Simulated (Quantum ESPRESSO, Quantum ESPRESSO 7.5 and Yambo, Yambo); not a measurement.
# BaS (Fm-3m): Bethe-Salpeter spectra with Yambo

Wanted: excitons and ε₂ of BaS (Fm-3m), with cost.

Program: Quantum ESPRESSO 7.5 and Yambo 5.3.0. Level of theory: PBE and many-body steps on it, plane waves. Results are calculated unless marked as measured.

This is a report of a sequence of runs, with most program output left out.

## 1. Set-up

Symmetry: Fm-3m, No. 225, cubic system. Conventional cell: a = 6.388 Å, b = 6.388 Å, c = 6.388 Å, α = 90.00°, β = 90.00°, γ = 90.00°. Nearest to Ba lie 6 S at 3.19 Å. Nearest to S lie 6 Ba at 3.19 Å. Farther neighbours and most contacts between anions are not listed.

The cell and positions come from the Crystallography Open Database and are kept as given unless a step says otherwise.

## 2. Empty states on the mesh, 4×4×4 mesh, 310 bands

This step: Quantum ESPRESSO 7.5; DFT, PBE with spin-orbit coupling, plane waves, norm-conserving pseudopotentials.

The sums over transitions need many empty states on a uniform mesh; this step solves for them.

The input, pw.in:

```
&control
  calculation = 'nscf'
  prefix = 'x'
  outdir = 'o'
  pseudo_dir = 'pseudo'
/
&system
  ibrav = 0
  nat = 2
  ntyp = 2
  ecutwfc = 40.0
  nbnd = 310
  force_symmorphic = .true.
  noncolin = .true.
  lspinorb = .true.
/
&electrons
  conv_thr = 1e-9
  electron_maxstep = 80
  diago_full_acc = .true.
  diago_thr_init = 5e-6
/
ATOMIC_SPECIES
  Ba 137.33 Ba.upf
  S 32.06 S.upf
CELL_PARAMETERS angstrom
  0.0000000000 3.1937500000 3.1937500000
  3.1937500000 0.0000000000 3.1937500000
  3.1937500000 3.1937500000 0.0000000000
ATOMIC_POSITIONS crystal
  Ba 0.0000000000 0.0000000000 0.0000000000
  S 0.5000000000 0.5000000000 0.5000000000
K_POINTS automatic
  4 4 4 0 0 0
```

Started as:

```sh
OMP_NUM_THREADS=1 mpirun -n 4 pw.x -nk 4 -in pw.in > pw.out
```

Elapsed: 31 s, on 4 MPI ranks of Arm Neoverse V2, shared host; peak memory 0.63 GiB.

Numbers from this step:

- gap: 2.099 eV
- k of the valence top: 0, 0, 0
- k of the conduction bottom: 0, -0.5, -0.5
- least direct gap: 2.189 eV
- k points computed: 8
- lowest point of the top converged band, above the valence top: 89.8930 eV

On this mesh the gap is 2.099 eV.

The density comes from a self-consistent run that is not shown, made with spin-orbit coupling and fully relativistic files.

## 3. Conversion and set-up

This step: Yambo 5.3.0; conversion and set-up on PBE with spin-orbit coupling, plane waves, norm-conserving pseudopotentials.

The states are converted to the many-body program's format and the q mesh is built.

Started as:

```sh
(cd o/x.save; p2y > p2y.log; mv SAVE ../..); yambo > setup.log
```

## 4. Screening and self-energy, 4×4×4 mesh, 310 bands, screening to 163.3 eV

G0W0 replaces the xc potential by the self-energy, built once from these orbitals. Only a window of levels is corrected, while the sums run over the empty bands that the input names.

This step: G0W0 on PBE with spin-orbit coupling, plane waves, norm-conserving pseudopotentials.

The input, gw1.in:

```
HF_and_locXC
gw0
dyson
ppa
em1d
rim_cut
RandQpts= 1000000
RandGvec= 1 RL
EXXRLvcs= 40 Ry
VXCRLvcs= 160 Ry
Chimod= "HARTREE"
% BndsRnXp
 1 | 310 |
%
NGsBlkXp= 12 Ry
% LongDrXp
 1 | 1 | 1 |
%
% GbndRnge
 1 | 310 |
%
DysSolver= "n"
ExtendOut
PPAPntXp= 27.21138 eV
% QPkrange
 1 | 1 | 13 | 20 |
 7 | 7 | 13 | 20 |
%
```

Started as:

```sh
OMP_NUM_THREADS=2 mpirun -n 2 yambo -F gw1.in -J gw1 -C gw1 > gw1.log
```

Numbers from this step:

```yaml
g0w0_gap_on_the_points_computed: 3.507 eV
starting_gap_on_the_mesh: 2.099 eV
k_of_the_valence_top: 0, 0, 0
k_of_the_conduction_bottom: 0, -0.5, -0.5
least_direct_g0w0_gap_on_the_computed_points: 3.611 eV
```

The gap on the mesh goes from 2.10 eV to 3.51 eV, a correction of +1.41 eV.

The gap opens by 1.408 eV; the next steps shift the empty bands rigidly by 1.422 eV, the correction at the start's least direct gap.

## 5. Excitons

Optical absorption needs the electron-hole interaction, solved here in a basis of vertical transitions on the mesh.

This step: Bethe-Salpeter equation on PBE with a scissors shift with spin-orbit coupling, plane waves, norm-conserving pseudopotentials.

The input, bse4.in:

```
optics
bss
bse
em1s
dipoles
rim_cut
RandQpts= 1000000
RandGvec= 1 RL
Chimod= "HARTREE"
BSKmod= "SEX"
BSEmod= "resonant"
BSSmod= "d"
BSENGexx= 30 Ry
BSENGBlk= 6 Ry
% BSEQptR
 1 | 1 |
%
% BSEBands
 11 | 28 |
%
% BEnRange
 0 | 9 | eV
%
% BDmRange
 0.1 | 0.1 | eV
%
BEnSteps= 181
% BLongDir
 1 | 0 | 0 |
%
% BndsRnXs
 1 | 152 |
%
NGsBlkXs= 6 Ry
% LongDrXs
 1 | 1 | 1 |
%
% KfnQP_E
 1.422 | 1.0 | 1.0 |
%
WRbsWF
```

Started as:

```sh
OMP_NUM_THREADS=2 mpirun -n 2 yambo -F bse4.in -J bse4 -C bse4 > bse4.log
```

This step gave:

```
transitions in the window                                      : 4608
direct gap of the transition levels                            : 3.611 eV
lowest state                                                   : 3.090 eV
first strong exciton (over a fiftieth of the strongest listed) : 3.096 eV
binding of the lowest state below the direct gap               : 0.5206 eV
Coulomb term of one mesh cell                                  : 0.5356 eV
```

The binding is 0.97 times the screened Coulomb term of one mesh cell (0.54 eV), so it is not shown settled.

The lowest state lies at 3.090 eV, 0.521 eV under the direct gap.

Lines within 3 meV are set at the lowest of them, and the highest group, which the list may cut short, is left out. Lines of the exciton spectrum (strongest = 100):

```csv
position (eV),lines merged,"strength, relative"
3.090,1,0.0
3.096,3,11
3.104,2,0.0
3.108,3,0.0
3.119,3,100
3.237,5,0.0
3.251,4,0.0
```

The ε₂ has structure finer than the step of the table below, so its rows give means over 0.2 eV, whole bins alone (the curve runs from 0 to 9 eV). Peaks (eV: height): BSE 3.25: 4.58, 3.95: 5.14, 4.90: 7.00, 5.65: 15.2, 6.45: 12.9, 7.05: 5.88, 8.35: 6.22; no electron-hole interaction 4.40: 3.81, 5.50: 7.68, 6.25: 8.64, 6.85: 9.33, 7.20: 7.53, 7.50: 7.35, 8.15: 7.92.

Field along x; broadening 0.1 eV; transition window only. Limits: finite bands, cutoff and mesh; exciton not shown settled in the k mesh. ε₂ against photon energy; means over each step:

```
photon energy (eV)     BSE  no electron-hole interaction
               0.2  0.0349                        0.0245
               0.4  0.0382                        0.0264
               0.6  0.0420                        0.0285
               0.8  0.0465                        0.0309
               1.0  0.0519                        0.0336
               1.2  0.0585                        0.0368
               1.4  0.0667                        0.0406
               1.6  0.0773                        0.0452
               1.8  0.0913                        0.0507
               2.0   0.111                        0.0577
               2.2   0.140                        0.0667
               2.4   0.189                        0.0788
               2.6   0.286                        0.0961
               2.8   0.552                         0.123
               3.0    1.91                         0.171
               3.2    4.15                         0.283
               3.4    2.15                         0.718
               3.6    1.48                          2.41
               3.8    3.25                          2.05
               4.0    4.11                         0.957
               4.2    1.69                          1.67
               4.4    2.81                          3.62
               4.6    4.96                          1.85
               4.8    5.23                          1.10
               5.0    5.43                          2.16
               5.2    2.78                          2.58
               5.4    3.45                          5.22
               5.6    11.5                          4.85
               5.8    10.1                          1.98
               6.0    3.86                          3.33
               6.2    4.87                          7.64
               6.4    11.4                          6.26
               6.6    8.52                          3.76
               6.8    4.85                          7.84
               7.0    5.14                          6.34
               7.2    4.75                          6.71
               7.4    5.00                          6.61
               7.6    3.68                          6.03
               7.8    3.05                          5.21
               8.0    4.35                          6.91
               8.2    4.78                          6.87
               8.4    5.36                          5.52
               8.6    3.62                          4.41
               8.8    2.69                          5.84
```

## 6. Levels from G0W0

This step: Bethe-Salpeter equation on PBE with G0W0 levels with spin-orbit coupling, plane waves, norm-conserving pseudopotentials.

The input, bse5.in:

```
optics
bss
bse
em1s
dipoles
rim_cut
RandQpts= 1000000
RandGvec= 1 RL
Chimod= "HARTREE"
BSKmod= "SEX"
BSEmod= "resonant"
BSSmod= "d"
BSENGexx= 30 Ry
BSENGBlk= 6 Ry
% BSEQptR
 1 | 1 |
%
% BSEBands
 11 | 22 |
%
% BEnRange
 0 | 7 | eV
%
% BDmRange
 0.1 | 0.1 | eV
%
BEnSteps= 141
% BLongDir
 1 | 0 | 0 |
%
% BndsRnXs
 1 | 152 |
%
NGsBlkXs= 6 Ry
% LongDrXs
 1 | 1 | 1 |
%
KfnQPdb= "E < ./gw2/ndb.QP"
WRbsWF
```

Started as:

```sh
OMP_NUM_THREADS=2 mpirun -n 2 yambo -F bse5.in -J bse5,bse4_W -C bse5 > bse5.log
```

This step gave:

| Quantity | Value |
| --- | --- |
| transitions in the window | 2304 |
| direct gap of the transition levels | 3.611 eV |
| lowest state | 3.098 eV |
| first strong exciton (over a fiftieth of the strongest listed) | 3.104 eV |
| binding of the lowest state below the direct gap | 0.5131 eV |
| Coulomb term of one mesh cell | 0.5356 eV |

The binding is 0.96 times the screened Coulomb term of one mesh cell (0.54 eV), so it is not shown settled.

The lowest state lies at 3.098 eV, 0.513 eV under the direct gap.

## 7. Beyond Tamm-Dancoff

This step: Bethe-Salpeter equation on PBE with a scissors shift with spin-orbit coupling, plane waves, norm-conserving pseudopotentials.

bse6.in, as its differences from bse5.in of step 6:

```diff
@@ -10,3 +10,3 @@
 BSKmod= "SEX"
-BSEmod= "resonant"
+BSEmod= "coupling"
 BSSmod= "d"
@@ -18,3 +18,3 @@
 % BSEBands
- 11 | 22 |
+ 13 | 22 |
 %
@@ -37,3 +37,5 @@
 %
-KfnQPdb= "E < ./gw2/ndb.QP"
+% KfnQP_E
+ 1.422 | 1.0 | 1.0 |
+%
 WRbsWF
```

Started as:

```sh
OMP_NUM_THREADS=2 mpirun -n 2 yambo -F bse6.in -J bse6,bse4_W -C bse6 > bse6.log
```

This step gave:

| Item | Value |
| --- | --- |
| transitions in the window | 1536 |
| direct gap of the transition levels | 3.611 eV |
| lowest state | 3.104 eV |
| first strong exciton (over a fiftieth of the strongest listed) | 3.109 eV |
| binding of the lowest state below the direct gap | 0.5069 eV |
| Coulomb term of one mesh cell | 0.5356 eV |

The binding is 0.95 times the screened Coulomb term of one mesh cell (0.54 eV), so it is not shown settled.

The lowest state lies at 3.104 eV, 0.507 eV under the direct gap.

## 8. Finite momentum (q 2)

bse7.in, as its differences from bse6.in of step 7:

```diff
@@ -10,3 +10,3 @@
 BSKmod= "SEX"
-BSEmod= "coupling"
+BSEmod= "resonant"
 BSSmod= "d"
@@ -15,3 +15,3 @@
 % BSEQptR
- 1 | 1 |
+ 2 | 2 |
 %
```

Started as:

```sh
OMP_NUM_THREADS=2 mpirun -n 2 yambo -F bse7.in -J bse7,bse4_W -C bse7 > bse7.log
```

Numbers from this step:

| Item | Value |
| --- | --- |
| transitions in the window | 1536 |
| lowest state | 3.651 eV |
| first strong exciton (over a fiftieth of the strongest listed) | 3.652 eV |

The lowest state lies at 3.651 eV.

The ε₂ has structure finer than the step of the table below, so its rows give means over 0.2 eV, whole bins alone (the curve runs from 0 to 7 eV). Peaks (eV: height): BSE 4.45: 3.24, 5.45: 2.30, 6.30: 3.38, 6.85: 8.02; no electron-hole interaction 5.00: 2.13, 5.90: 1.76, 6.35: 3.30.

Longitudinal response along q; broadening 0.1 eV; transition window only; momentum transfer q number 2. Limits: finite bands, cutoff and mesh; exciton not shown settled in the k mesh. Table of ε₂ by photon energy; means over each step:

```
photon energy (eV)      BSE  no electron-hole interaction
               0.2  0.00989                       0.00759
               0.4   0.0107                       0.00812
               0.6   0.0116                       0.00870
               0.8   0.0126                       0.00935
               1.0   0.0138                        0.0101
               1.2   0.0152                        0.0109
               1.4   0.0168                        0.0118
               1.6   0.0188                        0.0129
               1.8   0.0211                        0.0142
               2.0   0.0240                        0.0156
               2.2   0.0276                        0.0173
               2.4   0.0323                        0.0194
               2.6   0.0386                        0.0219
               2.8   0.0476                        0.0250
               3.0   0.0615                        0.0290
               3.2   0.0864                        0.0343
               3.4    0.146                        0.0419
               3.6    0.390                        0.0539
               3.8    0.984                        0.0764
               4.0    0.565                         0.143
               4.2    0.853                         0.425
               4.4     2.51                         0.442
               4.6     2.11                         0.334
               4.8     1.20                         0.940
               5.0     1.09                          1.97
               5.2    0.865                          1.46
               5.4     1.93                          1.27
               5.6     1.59                         0.716
               5.8     2.01                          1.24
               6.0     2.28                          1.55
               6.2     2.87                          1.83
               6.4     2.63                          3.13
               6.6     2.28                          2.79
               6.8     6.23                          2.03
```

## 9. Finite momentum (q 3)

bse8.in, as its differences from bse7.in of step 8:

```diff
@@ -15,3 +15,3 @@
 % BSEQptR
- 2 | 2 |
+ 3 | 3 |
 %
```

Started as:

```sh
OMP_NUM_THREADS=2 mpirun -n 2 yambo -F bse8.in -J bse8,bse4_W -C bse8 > bse8.log
```

Numbers from this step:

```yaml
transitions_in_the_window: 1536
lowest_state: 4.023 eV
first_strong_exciton_over_a_fiftieth_of_the_strongest_listed: 4.055 eV
```

The lowest state lies at 4.023 eV.

## 10. RPA with local fields (no direct term)

The input, bse9.in:

```
optics
bss
bse
em1s
dipoles
rim_cut
RandQpts= 1000000
RandGvec= 1 RL
Chimod= "HARTREE"
BSKmod= "HARTREE"
BSEmod= "resonant"
BSSmod= "h"
BSENGexx= 30 Ry
BSENGBlk= 6 Ry
% BSEQptR
 1 | 1 |
%
% BSEBands
 11 | 28 |
%
% BEnRange
 0 | 9 | eV
%
% BDmRange
 0.1 | 0.1 | eV
%
BEnSteps= 181
% BLongDir
 1 | 0 | 0 |
%
% BndsRnXs
 1 | 152 |
%
NGsBlkXs= 6 Ry
% LongDrXs
 1 | 1 | 1 |
%
% KfnQP_E
 1.422 | 1.0 | 1.0 |
%
BSHayTrs= -0.02
```

Started as:

```sh
OMP_NUM_THREADS=2 mpirun -n 2 yambo -F bse9.in -J bse9,bse4_W -C bse9 > bse9.log
```

Numbers from this step:

```
transitions in the window           : 4608
direct gap of the transition levels : 3.611 eV
```

## 11. Bands beyond the database

The input, bse10.in:

```
optics
bss
bse
em1s
dipoles
rim_cut
RandQpts= 1000000
RandGvec= 1 RL
Chimod= "HARTREE"
BSKmod= "SEX"
BSEmod= "resonant"
BSSmod= "d"
BSENGexx= 30 Ry
BSENGBlk= 6 Ry
% BSEQptR
 1 | 1 |
%
% BSEBands
 16 | 330 |
%
% BEnRange
 0 | 7 | eV
%
% BDmRange
 0.1 | 0.1 | eV
%
BEnSteps= 141
% BLongDir
 1 | 0 | 0 |
%
% BndsRnXs
 1 | 152 |
%
NGsBlkXs= 6 Ry
% LongDrXs
 1 | 1 | 1 |
%
% KfnQP_E
 1.422 | 1.0 | 1.0 |
%
WRbsWF
```

Started as:

```sh
OMP_NUM_THREADS=2 mpirun -n 2 yambo -F bse10.in -J bse10,bse4_W -C bse10 > bse10.log
```

The run stopped with an error.

The program's words: [ERROR] STOP signal received while in[08.01.03] Loading Dipoles @q1 [ERROR] [DIP] Header not correct or missing while reading dipoles

The fault put into this input: bands beyond the database.

(Continued in part 2 of 2.)

[Paths, hosts, dates, memory and timing lines, banners, echoed tables and standing remarks are left out of the program output.]

[Logs are printed without paths, hosts, clocks, repeated set-up lines and the standing remarks that a program may print on its own settings, such as how far it seeks lower states.]

[Runs of the session that timed out or met a known fault of the program may be left out.]

[Hosts, paths, dates, database ids (printed as entryN), source tags and the programs' standing remarks are cut or masked in the printed files.]
